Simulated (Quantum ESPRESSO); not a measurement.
# Collinear magnetic orders of DyBi with Quantum ESPRESSO, part 2 of 3

Wanted: the moments of DyBi and the energy of each order that was tried.

Quantum ESPRESSO 7.5; PBE with U = 6 eV on Dy f (atomic projectors); plane waves with SSSP 1.3 efficiency PBE potentials, no spin-orbit coupling.

So far, absolute magnetization (μB): step 2 (start 1: ferro +) 4.9.

### Step 3. Start 2: antiferro q=(0,0,1/2) +−

The cell is doubled to 4 atoms to hold this order. The wavevector q is in fractions of the reciprocal vectors of the crystal's primitive cell, as the cells of these inputs are built from it; moments change sign between cells as cos(2π q·R).

Contents of pw.in:

```
&CONTROL
  calculation = 'scf'
  prefix = 'pwscf'
  outdir = './tmp'
  pseudo_dir = './pseudo'
  disk_io = 'nowf'
/
&SYSTEM
  ibrav = 0
  celldm(1) = 8
  nat = 4
  ntyp = 3
  ecutwfc = 50
  ecutrho = 400
  nbnd = 45
  occupations = 'smearing'
  smearing = 'fd'
  degauss = 0.00073499
  nspin = 2
  starting_magnetization(1) = 0.25
  starting_magnetization(2) = -0.25
  starting_magnetization(3) = 0
/
&ELECTRONS
  conv_thr = 8d-09
  electron_maxstep = 150
  mixing_beta = 0.3
/
ATOMIC_SPECIES
Dy1   162.5000 Dy.paw.z_20.atompaw.wentzcovitch.v1.2.upf
Dy2   162.5000 Dy.paw.z_20.atompaw.wentzcovitch.v1.2.upf
Bi    208.9804 Bi_pbe_v1.uspp.F.UPF
CELL_PARAMETERS alat
   0.0000000000000    0.7451917527818    0.7451917527818
   0.7451917527818    0.0000000000000    0.7451917527818
   1.4903835055636    1.4903835055636    0.0000000000000
ATOMIC_POSITIONS crystal
Dy1     0.5000000000    0.5000000000    0.2500000000
Dy2     0.5000000000    0.5000000000    0.7500000000
Bi      0.0000000000    0.0000000000    0.0000000000
Bi      0.0000000000    0.0000000000    0.5000000000
K_POINTS automatic
6 6 3 0 0 0
HUBBARD {atomic}
U Dy1-4f 6.0000
U Dy2-4f 6.0000
```

On the command line:

```bash
$ OMP_NUM_THREADS=1 mpirun -n 2 pw.x -nk 2 -in pw.in > pw.out
```

What it wrote:

```text
[banner, memory and clock lines left out]
Program PWSCF v.7.5 starts

     file Dy.paw.z_20.atompaw.wentzcovitch.v1.2.upf: wavefunction(s)  6S 0P 5D 0D 4F 0F renormalized
     file Dy.paw.z_20.atompaw.wentzcovitch.v1.2.upf: wavefunction(s)  6S 0P 5D 0D 4F 0F renormalized
     Message from routine setup:
     using ibrav=0 with symmetry is DISCOURAGED, use correct ibrav instead

     bravais-lattice index     =            0
     lattice parameter (alat)  =       8.0000  a.u.
     unit-cell volume          =     847.4890 (a.u.)^3
     number of atoms/cell      =            4
     number of atomic types    =            3
     number of electrons       =        70.00
     number of Kohn-Sham states=           45
     kinetic-energy cutoff     =      50.0000  Ry
     charge density cutoff     =     400.0000  Ry
     scf convergence threshold =      8.0E-09
     mixing beta               =       0.3000
     number of iterations used =            8  plain     mixing
     Exchange-correlation= SLA  PW   PBE  PBE
                           (   1   4   3   4   0   0   0)
     Hubbard projectors: atomic
     Hubbard parameters of DFT+U (Dudarev formulation) in eV:
     U(Dy1-4f) =  6.0000
     U(Dy2-4f) =  6.0000

     Internal variables: lda_plus_u =T, lda_plus_u_kind = 0

     Internal variables: orbital_resolved =F, hub_pot_fix =F, apply_U = F

     celldm(1)=   8.000000  celldm(2)=   0.000000  celldm(3)=   0.000000
     celldm(4)=   0.000000  celldm(5)=   0.000000  celldm(6)=   0.000000

     crystal axes: (cart. coord. in units of alat)
               a(1) = (   0.000000   0.745192   0.745192 )
               a(2) = (   0.745192   0.000000   0.745192 )
               a(3) = (   1.490384   1.490384   0.000000 )

     reciprocal axes: (cart. coord. in units 2 pi/alat)
               b(1) = ( -0.670968  0.670968  0.670968 )
               b(2) = (  0.670968 -0.670968  0.670968 )
               b(3) = (  0.335484  0.335484 -0.335484 )

     PseudoPot. # 1 for Dy read from file:
     Dy.paw.z_20.atompaw.wentzcovitch.v1.2.upf
     Pseudo is Projector augmented-wave + core cor, Zval = 20.0

     PseudoPot. # 2 for Dy read from file:
     Dy.paw.z_20.atompaw.wentzcovitch.v1.2.upf
     Pseudo is Projector augmented-wave + core cor, Zval = 20.0

     PseudoPot. # 3 for Bi read from file:
     Bi_pbe_v1.uspp.F.UPF
     Pseudo is Ultrasoft + core correction, Zval = 15.0

     atomic species   valence    mass     pseudopotential
     Dy1              20.00   162.50000     Dy( 1.00)
     Dy2              20.00   162.50000     Dy( 1.00)
     Bi               15.00   208.98040     Bi( 1.00)

     Starting magnetic structure
     atomic species   magnetization
     Dy1             0.250
     Dy2            -0.250
     Bi              0.000

     12 Sym. Ops., with inversion, found ( 6 have fractional translation)

   Cartesian axes

     site n.     atom                  positions (alat units)
         1        Dy1    tau(   1) = (   0.7451918   0.7451918   0.7451918  )
         2        Dy2    tau(   2) = (   1.4903835   1.4903835   0.7451918  )
         3        Bi     tau(   3) = (   0.0000000   0.0000000   0.0000000  )
         4        Bi     tau(   4) = (   0.7451918   0.7451918   0.0000000  )

     number of k points=    16  Fermi-Dirac smearing, width (Ry)=  0.0007
                       cart. coord. in units 2pi/alat
        k(    1) = (   0.0000000   0.0000000   0.0000000), wk =   0.0092593
        k(    2) = (   0.1118280   0.1118280  -0.1118280), wk =   0.0185185
        k(    3) = (   0.1118280  -0.1118280   0.1118280), wk =   0.0555556
        k(    4) = (   0.2236561   0.0000000  -0.0000000), wk =   0.0555556
        k(    5) = (  -0.0000000  -0.2236561   0.2236561), wk =   0.0555556
        [... 11 further k-points ...]

     Dense  grid:   114321 G-vectors     FFT dimensions: (  54,  54, 108)

     Smooth grid:    40393 G-vectors     FFT dimensions: (  40,  40,  80)

     Generating pointlists ...
     new r_m :   0.3074 (alat units)  2.4591 (a.u.) for type    1
     new r_m :   0.3074 (alat units)  2.4591 (a.u.) for type    2
     new r_m :   0.3074 (alat units)  2.4591 (a.u.) for type    3

     Initial potential from superposition of free atoms

     starting charge      67.9923, renormalised to      70.0000

     negative rho (up, down):  4.307E-02 4.307E-02

     STARTING HUBBARD OCCUPATIONS:

     =================== HUBBARD OCCUPATIONS ===================
     ------------------------ ATOM    1 ------------------------
     Tr[ns(  1)] (up, down, total) =   7.00000  2.00000  9.00000
     Atomic magnetic moment for atom   1 =   5.00000
     [... lines left out ...]
     ------------------------ ATOM    2 ------------------------
     Tr[ns(  2)] (up, down, total) =   2.00000  7.00000  9.00000
     Atomic magnetic moment for atom   2 =  -5.00000
     [... lines left out ...]
     Number of occupied Hubbard levels =   18.0000

     Atomic wfc used for Hubbard projectors are NOT orthogonalized

     Starting wfcs are   82 randomized atomic wfcs
     Checking if some PAW data can be deallocated...

     Self-consistent Calculation

     iteration #  1     ecut=    50.00 Ry     beta= 0.30
     Davidson diagonalization with overlap
     ethr =  1.00E-02,  avg # of iterations =  2.2

     =================== HUBBARD OCCUPATIONS ===================
     ------------------------ ATOM    1 ------------------------
     Tr[ns(  1)] (up, down, total) =   6.99592  0.05616  7.05208
     Atomic magnetic moment for atom   1 =   6.93977
     [... lines left out ...]
     ------------------------ ATOM    2 ------------------------
     Tr[ns(  2)] (up, down, total) =   0.04931  6.99440  7.04371
     Atomic magnetic moment for atom   2 =  -6.94509
     [... lines left out ...]
     Number of occupied Hubbard levels =   14.0958

     negative rho (up, down):  4.390E-02 4.389E-02

     total energy              =   -1920.81732773 Ry
     estimated scf accuracy    <       9.41603669 Ry

     total magnetization       =     0.03 Bohr mag/cell
     absolute magnetization    =    15.52 Bohr mag/cell

     iteration #  2     ecut=    50.00 Ry     beta= 0.30
     Davidson diagonalization with overlap
     ethr =  1.00E-02,  avg # of iterations =  3.0

     negative rho (up, down):  4.322E-02 4.321E-02

     total energy              =   -1920.99071271 Ry
     estimated scf accuracy    <      42.79572286 Ry

     total magnetization       =     0.00 Bohr mag/cell
     absolute magnetization    =     0.35 Bohr mag/cell

     [... further iterations left out ...]

     iteration # 71     ecut=    50.00 Ry     beta= 0.30
     Davidson diagonalization with overlap
     ethr =  4.40E-11,  avg # of iterations =  4.0

     negative rho (up, down):  4.575E-02 4.575E-02

     total energy              =   -1925.25856331 Ry
     estimated scf accuracy    <       0.00000007 Ry

     total magnetization       =     0.00 Bohr mag/cell
     absolute magnetization    =    10.36 Bohr mag/cell

     iteration # 72     ecut=    50.00 Ry     beta= 0.30
     Davidson diagonalization with overlap
     ethr =  4.40E-11,  avg # of iterations =  1.9

     negative rho (up, down):  4.575E-02 4.575E-02

     Magnetic moment per site  (integrated on atomic sphere of radius R)
     atom   1 (R=0.307)  charge= 17.8132  magn=  5.0740
     atom   2 (R=0.307)  charge= 17.8132  magn= -5.0735
     atom   3 (R=0.307)  charge= 13.2695  magn= -0.0000
     atom   4 (R=0.307)  charge= 13.2695  magn= -0.0000

     End of self-consistent calculation

     =================== HUBBARD OCCUPATIONS ===================
     ------------------------ ATOM    1 ------------------------
     Tr[ns(  1)] (up, down, total) =   7.01285  2.02856  9.04141
     Atomic magnetic moment for atom   1 =   4.98430
     [... lines left out ...]
     ------------------------ ATOM    2 ------------------------
     Tr[ns(  2)] (up, down, total) =   2.02858  7.01285  9.04143
     Atomic magnetic moment for atom   2 =  -4.98428
     [... lines left out ...]
     Number of occupied Hubbard levels =   18.0828

     [... lines left out ...]
     the Fermi energy is    11.9521 ev

!    total energy              =   -1925.25856333 Ry
     estimated scf accuracy    <          1.7E-09 Ry
     smearing contrib. (-TS)   =      -0.00011467 Ry
     internal energy E=F+TS    =   -1925.25844866 Ry

     The total energy is F=E-TS. E is the sum of the following terms:
     one-electron contribution =    -449.77426064 Ry
     hartree contribution      =     259.65689141 Ry
     xc contribution           =    -185.37398220 Ry
     ewald contribution        =    -590.34780546 Ry
     Hubbard energy            =       0.00579962 Ry
     one-center paw contrib.   =    -959.42509139 Ry

     total magnetization       =     0.00 Bohr mag/cell
     absolute magnetization    =    10.36 Bohr mag/cell

     convergence has been achieved in  72 iterations
```

Elapsed: 11 min, on 2 MPI ranks of Intel Xeon 6975P-C (Granite Rapids), shared host; peak memory 1.4 GiB; 21 min of CPU time.

Spin moment in the atom's sphere by atom:

| atom | spin moment in the atom's sphere (μB) |
| --- | --- |
| Dy1 | 5.07 |
| Dy2 | -5.07 |
| Bi3 | 0.00 |
| Bi4 | 0.00 |

Numbers from this step:

| Property | Result |
| --- | --- |
| smearing term TS | 0.001560 eV |
| magnetization | 0 μB |
| absolute magnetization | 10.36 μB |
| final state | antiferromagnetic |

### Step 4. Run 3, typed as antiferro q=(0,1/2,1/2) +−

This order needs a doubled cell of 4 atoms.

pw.in: that of step 3 with these lines changed.

```diff
@@ -34,11 +34,11 @@
    0.0000000000000    0.7451917527818    0.7451917527818
-   0.7451917527818    0.0000000000000    0.7451917527818
-   1.4903835055636    1.4903835055636    0.0000000000000
+   1.4903835055636    0.0000000000000    1.4903835055636
+   1.4903835055636    0.7451917527818    0.7451917527818
 ATOMIC_POSITIONS crystal
-Dy1     0.5000000000    0.5000000000    0.2500000000
-Dy2     0.5000000000    0.5000000000    0.7500000000
+Dy1     0.5000000000    0.0000000000    0.5000000000
+Dy2     0.5000000000    0.5000000000    0.5000000000
 Bi      0.0000000000    0.0000000000    0.0000000000
-Bi      0.0000000000    0.0000000000    0.5000000000
+Bi      0.0000000000    0.5000000000    0.0000000000
 K_POINTS automatic
-6 6 3 0 0 0
+6 3 6 0 0 0
 HUBBARD {atomic}
```

What it wrote:

```text
     [... lines left out ...]
Program PWSCF v.7.5 starts
     [... lines left out ...]
     number of atoms/cell      =            4
     [... lines left out ...]
     number of electrons       =        70.00
     number of Kohn-Sham states=           45
     kinetic-energy cutoff     =      50.0000  Ry
     charge density cutoff     =     400.0000  Ry
     scf convergence threshold =      8.0E-09
     [... lines left out ...]
     16 Sym. Ops., with inversion, found
     [... lines left out ...]
     number of k points=    20  Fermi-Dirac smearing, width (Ry)=  0.0007
     [... lines left out ...]
     iteration # 62     ecut=    50.00 Ry     beta= 0.30
     [... lines left out ...]
     Magnetic moment per site  (integrated on atomic sphere of radius R)
     atom   1 (R=0.307)  charge= 17.8111  magn=  5.0669
     atom   2 (R=0.307)  charge= 17.8111  magn= -5.0668
     atom   3 (R=0.307)  charge= 13.2698  magn=  0.0146
     atom   4 (R=0.307)  charge= 13.2698  magn= -0.0145
     [... lines left out ...]
     Tr[ns(  1)] (up, down, total) =   7.01297  2.02213  9.03510
     [... lines left out ...]
     Tr[ns(  2)] (up, down, total) =   2.02213  7.01297  9.03510
     [... lines left out ...]
     the Fermi energy is    11.9561 ev
!    total energy              =   -1925.28061317 Ry
     estimated scf accuracy    <          2.1E-09 Ry
     smearing contrib. (-TS)   =      -0.00009790 Ry
     [... lines left out ...]
     total magnetization       =     0.00 Bohr mag/cell
     absolute magnetization    =    10.30 Bohr mag/cell
     convergence has been achieved in  62 iterations
```

Elapsed: 12 min, on 2 MPI ranks; peak memory 1.5 GiB.

Spin moment in the atom's sphere by atom:

| atom | spin moment in the atom's sphere (μB) |
| --- | --- |
| Dy1 | 5.07 |
| Dy2 | -5.07 |
| Bi3 | 0.01 |
| Bi4 | -0.01 |

Numbers from this step:

* smearing term TS: 0.001332 eV
* magnetization: 0 μB
* absolute magnetization: 10.30 μB
* final state: antiferromagnetic

### Step 5. Start 4: no spin polarisation

Contents of pw.in:

```
&CONTROL
  calculation = 'scf'
  prefix = 'pwscf'
  outdir = './tmp'
  pseudo_dir = './pseudo'
  disk_io = 'nowf'
/
&SYSTEM
  ibrav = 0
  celldm(1) = 8
  nat = 2
  ntyp = 2
  ecutwfc = 50
  ecutrho = 400
  nbnd = 25
  occupations = 'smearing'
  smearing = 'fd'
  degauss = 0.00073499
/
&ELECTRONS
  conv_thr = 4d-09
  electron_maxstep = 150
  mixing_beta = 0.3
/
ATOMIC_SPECIES
Dy    162.5000 Dy.paw.z_20.atompaw.wentzcovitch.v1.2.upf
Bi    208.9804 Bi_pbe_v1.uspp.F.UPF
CELL_PARAMETERS alat
   0.0000000000000    0.7451917527818    0.7451917527818
   0.7451917527818    0.0000000000000    0.7451917527818
   0.7451917527818    0.7451917527818    0.0000000000000
ATOMIC_POSITIONS crystal
Dy      0.5000000000    0.5000000000    0.5000000000
Bi      0.0000000000    0.0000000000    0.0000000000
K_POINTS automatic
6 6 6 0 0 0
HUBBARD {atomic}
U Dy-4f 6.0000
```

What it wrote:

```text
     [... lines left out ...]
Program PWSCF v.7.5 starts
     [... lines left out ...]
     number of atoms/cell      =            2
     [... lines left out ...]
     number of electrons       =        35.00
     number of Kohn-Sham states=           25
     kinetic-energy cutoff     =      50.0000  Ry
     charge density cutoff     =     400.0000  Ry
     scf convergence threshold =      4.0E-09
     [... lines left out ...]
     48 Sym. Ops., with inversion, found
     [... lines left out ...]
     number of k points=    16  Fermi-Dirac smearing, width (Ry)=  0.0007
     [... lines left out ...]
     iteration # 20     ecut=    50.00 Ry     beta= 0.30
     [... lines left out ...]
     Tr[ns(  1)] =   9.69043
     [... lines left out ...]
     the Fermi energy is    11.3667 ev
!    total energy              =    -962.04299375 Ry
     estimated scf accuracy    <          6.3E-10 Ry
     smearing contrib. (-TS)   =      -0.00101836 Ry
     [... lines left out ...]
     convergence has been achieved in  20 iterations
```

It took 32 s on 2 MPI ranks; peak memory 0.68 GiB; 65 s of CPU time.

This step gave:

* smearing term TS: 0.01386 eV
* final state: non-magnetic (no spin polarisation)

(Continued in part 3 of 3.)

[Logs and program files are shortened in this print: banners, set-up blocks, solver, clock and traceback lines can be left out without a mark of their own.]

[Logs are printed without paths, hosts, clocks, repeated set-up lines and the standing remarks that a program may print on its own settings, such as how far it seeks lower states.]

[Hosts, paths, dates, database ids (printed as entryN), source tags and the programs' standing remarks are cut or masked in the printed files.]

[Where a cell is said to come from a database of computed structures, the database is the Materials Project.]
